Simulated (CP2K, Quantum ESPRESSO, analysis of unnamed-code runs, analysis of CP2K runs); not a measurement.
# Levels of H_i (4-fold void) in SnO2 (P4_2/mnm), rung by rung (CP2K), part 2 of 2

We place the charge-transition levels of H_i (4-fold void) in SnO2 (P4_2/mnm) with atom-centred orbitals, then repeat the energies at other levels of method to see what holds. Model: a cell of 72 host atoms with 1 H put in.

CP2K 2026.2; CP2K Gaussian and plane waves DFT, PBEsol, SR-DZVP basis, GTH potentials; charged supercells in a uniform background, point-charge correction with alignment at far sites; the defect is named by its starting site, which the atom put in leaves on relaxing, at some charges or all; energies and band edges count from a defect-free reference that was run again at each level.

So far, formation energy of the host (eV/atom): step 4 (corrections and levels) -1.49.

### 5. CP2K, HSE06, UZH-DZVP, ADMM, Γ

PBEsol makes the gap too small and spreads bound carriers. HSE06 mixes in exact exchange, which the auxiliary density matrix method (ADMM) makes affordable here, with the basis and potentials made for hybrids (UZH-DZVP); a short PBE run supplies the starting orbitals and screens the integrals. The structures are kept, so only the electrons respond.

defect.inp

```
&GLOBAL
  PROJECT defect
  RUN_TYPE ENERGY
  PRINT_LEVEL LOW
&END GLOBAL
&FORCE_EVAL
  METHOD QS
  &DFT
    BASIS_SET_FILE_NAME BASIS_MOLOPT_UZH
    BASIS_SET_FILE_NAME BASIS_ADMM_UZH
    POTENTIAL_FILE_NAME POTENTIAL_UZH
    CHARGE -1
    &AUXILIARY_DENSITY_MATRIX_METHOD
      ADMM_TYPE ADMM2
      EXCH_CORRECTION_FUNC PBEX
    &END AUXILIARY_DENSITY_MATRIX_METHOD
    WFN_RESTART_FILE_NAME start-RESTART.wfn
    &MGRID
      CUTOFF 500
      REL_CUTOFF 45
      NGRIDS 5
    &END MGRID
    &QS
      METHOD GPW
      MIN_PAIR_LIST_RADIUS -1
      EPS_DEFAULT 1.0E-10
    &END QS
    &SCF
      SCF_GUESS RESTART
      EPS_SCF 1.0E-6
      MAX_SCF 16
      &OT ON
        MINIMIZER DIIS
        PRECONDITIONER FULL_SINGLE_INVERSE
        ENERGY_GAP 0.001
      &END OT
      &OUTER_SCF ON
        EPS_SCF 1.0E-6
        MAX_SCF 12
      &END OUTER_SCF
    &END SCF
    &XC
      &XC_FUNCTIONAL
        &HYB_GGA_XC_HSE06
        &END HYB_GGA_XC_HSE06
      &END XC_FUNCTIONAL
      &HF
        FRACTION 0.25
        &SCREENING
          EPS_SCHWARZ 1.0E-6
          SCREEN_ON_INITIAL_P T
        &END SCREENING
        &MEMORY
          MAX_MEMORY 1265
        &END MEMORY
        &INTERACTION_POTENTIAL
          POTENTIAL_TYPE SHORTRANGE
          OMEGA 0.11
        &END INTERACTION_POTENTIAL
      &END HF
    &END XC
    &PRINT
      &MULLIKEN ON
        &EACH
          QS_SCF 0
          GEO_OPT 0
          CELL_OPT 0
          MD 0
        &END EACH
        ADD_LAST NUMERIC
      &END MULLIKEN
      &MO_CUBES ON
        NHOMO 8
        NLUMO 5
        WRITE_CUBE F
        &EACH
          QS_SCF 0
          GEO_OPT 0
          CELL_OPT 0
          MD 0
        &END EACH
        ADD_LAST NUMERIC
      &END MO_CUBES
      &E_DENSITY_CUBE ON
        STRIDE 2 2 2
        &EACH
          QS_SCF 0
          GEO_OPT 0
          CELL_OPT 0
          MD 0
        &END EACH
        ADD_LAST NUMERIC
      &END E_DENSITY_CUBE
      &V_HARTREE_CUBE ON
        STRIDE 2 2 2
        &EACH
          QS_SCF 0
          GEO_OPT 0
          CELL_OPT 0
          MD 0
        &END EACH
        ADD_LAST NUMERIC
      &END V_HARTREE_CUBE
    &END PRINT
  &END DFT
  &SUBSYS
    &CELL
      A 9.5296360000 0.0000000000 0.0000000000
      B 0.0000000000 9.5296360000 0.0000000000
      C 0.0000000000 0.0000000000 9.6224994000
      PERIODIC XYZ
    &END CELL
    &COORD
      Sn  2.3806720000 2.3929620000 1.5861960000
      Sn  0.0118670000 0.0170760000 -0.0207400000
[... 12 atom lines left out ...]
      O   0.7222410000 3.5610820000 7.9970280000
[... 1 atom line left out ...]
      O   1.4860750000 1.4629020000 6.4148730000
[... 31 atom lines left out ...]
      Sn  7.0593440000 2.3655230000 8.0107380000
[... 2 atom lines left out ...]
      O   8.7485240000 1.1310810000 7.9940220000
[... 1 atom line left out ...]
      O   8.0374310000 3.3187100000 6.4148490000
[... 18 atom lines left out ...]
      H   0.1143500000 2.7417520000 7.9891460000
    &END COORD
    &KIND Sn
      BASIS_SET DZVP-MOLOPT-PBE0-GTH-q4
      POTENTIAL GTH-PBE0-q4
      BASIS_SET AUX_FIT admm-dz-q4
    &END KIND
    &KIND O
      BASIS_SET DZVP-MOLOPT-PBE0-GTH-q6
      POTENTIAL GTH-PBE0-q6
      BASIS_SET AUX_FIT admm-dz-q6
    &END KIND
    &KIND H
      BASIS_SET DZVP-MOLOPT-PBE0-GTH-q1
      POTENTIAL GTH-PBE0-q1
      BASIS_SET AUX_FIT admm-dz-q1
    &END KIND
    &PRINT
      &ATOMIC_COORDINATES ON
      &END ATOMIC_COORDINATES
      &CELL ON
      &END CELL
    &END PRINT
  &END SUBSYS
  &PRINT
    &FORCES ON
    &END FORCES
  &END PRINT
&END FORCE_EVAL
```

start.inp

```
&GLOBAL
  PROJECT start
  RUN_TYPE ENERGY
  PRINT_LEVEL LOW
&END GLOBAL
&FORCE_EVAL
  METHOD QS
  &DFT
    BASIS_SET_FILE_NAME BASIS_MOLOPT_UZH
    BASIS_SET_FILE_NAME BASIS_ADMM_UZH
    POTENTIAL_FILE_NAME POTENTIAL_UZH
    CHARGE -1
    &MGRID
      CUTOFF 500
      REL_CUTOFF 45
      NGRIDS 5
    &END MGRID
    &QS
      METHOD GPW
      EPS_DEFAULT 1.0E-10
    &END QS
    &SCF
      SCF_GUESS ATOMIC
      EPS_SCF 1.0E-4
      MAX_SCF 16
      &OT ON
        MINIMIZER DIIS
        PRECONDITIONER FULL_ALL
        ENERGY_GAP 0.001
      &END OT
      &OUTER_SCF ON
        EPS_SCF 1.0E-4
        MAX_SCF 12
      &END OUTER_SCF
    &END SCF
    &XC
      &XC_FUNCTIONAL PBE
      &END XC_FUNCTIONAL
    &END XC
    &PRINT
      &MULLIKEN ON
        &EACH
          QS_SCF 0
          GEO_OPT 0
          CELL_OPT 0
          MD 0
        &END EACH
        ADD_LAST NUMERIC
      &END MULLIKEN
      &MO_CUBES ON
        NHOMO 8
        NLUMO 5
        WRITE_CUBE F
        &EACH
          QS_SCF 0
          GEO_OPT 0
          CELL_OPT 0
          MD 0
        &END EACH
        ADD_LAST NUMERIC
      &END MO_CUBES
    &END PRINT
  &END DFT
  &SUBSYS
    &CELL
      A 9.5296360000 0.0000000000 0.0000000000
      B 0.0000000000 9.5296360000 0.0000000000
      C 0.0000000000 0.0000000000 9.6224994000
      PERIODIC XYZ
    &END CELL
    &COORD
      Sn  2.3806720000 2.3929620000 1.5861960000
      Sn  0.0118670000 0.0170760000 -0.0207400000
[... 12 atom lines left out ...]
      O   0.7222410000 3.5610820000 7.9970280000
[... 1 atom line left out ...]
      O   1.4860750000 1.4629020000 6.4148730000
[... 31 atom lines left out ...]
      Sn  7.0593440000 2.3655230000 8.0107380000
[... 2 atom lines left out ...]
      O   8.7485240000 1.1310810000 7.9940220000
[... 1 atom line left out ...]
      O   8.0374310000 3.3187100000 6.4148490000
[... 18 atom lines left out ...]
      H   0.1143500000 2.7417520000 7.9891460000
    &END COORD
    &KIND Sn
      BASIS_SET DZVP-MOLOPT-PBE0-GTH-q4
      POTENTIAL GTH-PBE0-q4
    &END KIND
    &KIND O
      BASIS_SET DZVP-MOLOPT-PBE0-GTH-q6
      POTENTIAL GTH-PBE0-q6
    &END KIND
    &KIND H
      BASIS_SET DZVP-MOLOPT-PBE0-GTH-q1
      POTENTIAL GTH-PBE0-q1
    &END KIND
    &PRINT
      &ATOMIC_COORDINATES ON
      &END ATOMIC_COORDINATES
      &CELL ON
      &END CELL
    &END PRINT
  &END SUBSYS
  &PRINT
    &FORCES ON
    &END FORCES
  &END PRINT
&END FORCE_EVAL
```

Started as:

```console
$ OMP_NUM_THREADS=1 cp2k.psmp -i start.inp -o start.out
$ OMP_NUM_THREADS=1 cp2k.psmp -i defect.inp -o defect.out
```

By state, in eV; the first energy still holds the atoms taken out or put in:

| charge | moment (μB) | energy over the host, electrons at the valence top | point-charge term | potential shift at far sites | its spread | correction |
| --- | --- | --- | --- | --- | --- | --- |
| −1 | 0 | -14.247 | 0.169 | 0.159 | 0.092 | 0.010 |
| 0 | 1 | -16.357 | 0.000 | - | - | 0.000 |
| +1 | 0 | -18.482 | 0.169 | 0.014 | 0.074 | 0.183 |

Against the first level the gap goes from 0.78 to 2.24 eV, and the level that moves most, (+1/0), from 0.61 to 1.94 eV; counted from the conduction bottom it moves by 0.14 eV, so it follows the conduction band more closely, by this count alone (no common zero is set between the two levels of method). At charge 0, 35 % of the majority spin lies within 4 Å of the centre, against 33 % for an even spread, which points to a carrier spread as in a band; the levels next to it are then no levels of a bound state.

### 6. Side by side

Gap and levels in eV, each above its own valence top:

| level of method | gap | (+1/0) | (0/−1) | runs |
| --- | --- | --- | --- | --- |
| CP2K, PBEsol, SR-DZVP, Γ | 0.78 | 0.61 | 0.81 | relaxations |
| CP2K, HSE06, UZH-DZVP, ADMM, Γ | 2.24 | 1.94 | 2.12 | single points |

Values below zero or above the gap of their row lie outside the gap.

Formation energies in eV with the Fermi level at the valence top and the elements as references, each run at its own level:

| level of method | +1 | 0 | −1 |
| --- | --- | --- | --- |
| CP2K, PBEsol, SR-DZVP, Γ | -1.70 | -1.08 | -0.28 |
| CP2K, HSE06, UZH-DZVP, ADMM, Γ | -2.42 | -0.48 | 1.64 |

### 7. Outcome

- gap of the host (CP2K, PBEsol): 0.78 eV
- gap with HSE06: 2.24 eV
- level (plus 1/0), CP2K, PBEsol, SR-DZVP, Γ: 0.61 eV above the valence top, near a band edge before or after the correction
- level (0/minus 1), CP2K, PBEsol, SR-DZVP, Γ: 0.81 eV above the valence top, near a band edge before or after the correction
- level (plus 1/0), CP2K, HSE06, UZH-DZVP, ADMM, Γ: 1.94 eV above the valence top, near a band edge before or after the correction
- level (0/minus 1), CP2K, HSE06, UZH-DZVP, ADMM, Γ: 2.12 eV above the valence top, near a band edge before or after the correction

What this shows: At the level trusted most (CP2K, HSE06, UZH-DZVP, ADMM, Γ) the charge changes at 1.94 eV (+1/0) and 2.12 eV (0/−1) above the valence top, in a gap of 2.24 eV. Without the point-charge correction (+1/0) and (0/−1) would lie near a band edge or past it, so the depth rests on a correction that holds for a bound carrier alone. At charge 0, 35 % of the majority spin on the atoms lies within 4 Å of the centre, against 33 % for an even spread over the atoms of the kind that holds most of it, so that carrier is spread as in a band, and the levels next to it are no levels of a bound state. (0/−1) lies within 0.15 eV of a band edge, so whether the charge beyond is stable at all is within the error of the correction. HSE06, with its own basis and potentials, opens the gap by 1.47 eV, and the levels move by 1.31 to 1.33 eV against the valence top; a relaxation under the hybrid, not done here, would move them further. CP2K warns that the screened exchange reaches further than half the cell and that total energies may suffer; neither this nor the small auxiliary basis was tested against a larger cell or plane waves, so the hybrid's gap and levels are rough. Only the charges −1, 0 and +1 were placed; others may be stable too. Limits: sampling at the zone centre alone can move energies of charged and open-shell states by tenths of an eV or more in cells of this size; where a gas molecule sets a chemical potential or the host's formation energy, its binding is uncorrected; spin–orbit coupling, which can matter with heavy atoms, is left out.

Computed beside measured:

```
                             quantity  measured       CP2K HSE06      CP2K PBEsol
band gap (least gap of the host) (eV)       3.6  2.24 (-1.36 eV)  0.78 (-2.82 eV)
```

Measured values from pmc:9565917 (2022).

Verdict: For the band gap, of the levels listed nearest comes CP2K HSE06 (-1.36 eV) and farthest CP2K PBEsol (-2.82 eV). Local and semilocal functionals usually give gaps below the measured ones. Spin-orbit coupling, left out here, can change the gap with such heavy elements. Zero-point and thermal motion shift the measured gap.

[Logs are printed without paths, hosts, clocks, repeated set-up lines and the standing remarks that a program may print on its own settings, such as how far it seeks lower states.]

[Hosts, paths, dates, database ids (printed as entryN), source tags and the programs' standing remarks are cut or masked in the printed files.]

[For some hosts the program warned that the k-mesh of the response run may be too coarse for force constants and the static dielectric constant; such warnings are not shown here.]

[Charge tables in the logs are Mulliken or Hirshfeld populations, whose sizes and signs can differ; where basis functions stand at a vacancy, SIESTA counts their charge against the missing atom's valence.]

[In relaxation paths of CP2K, step 0 can be the structure after the first move, since the trajectory file begins there, and the last row can be the final structure solved once more.]

[This study's Quantum ESPRESSO runs used version 7.5.]
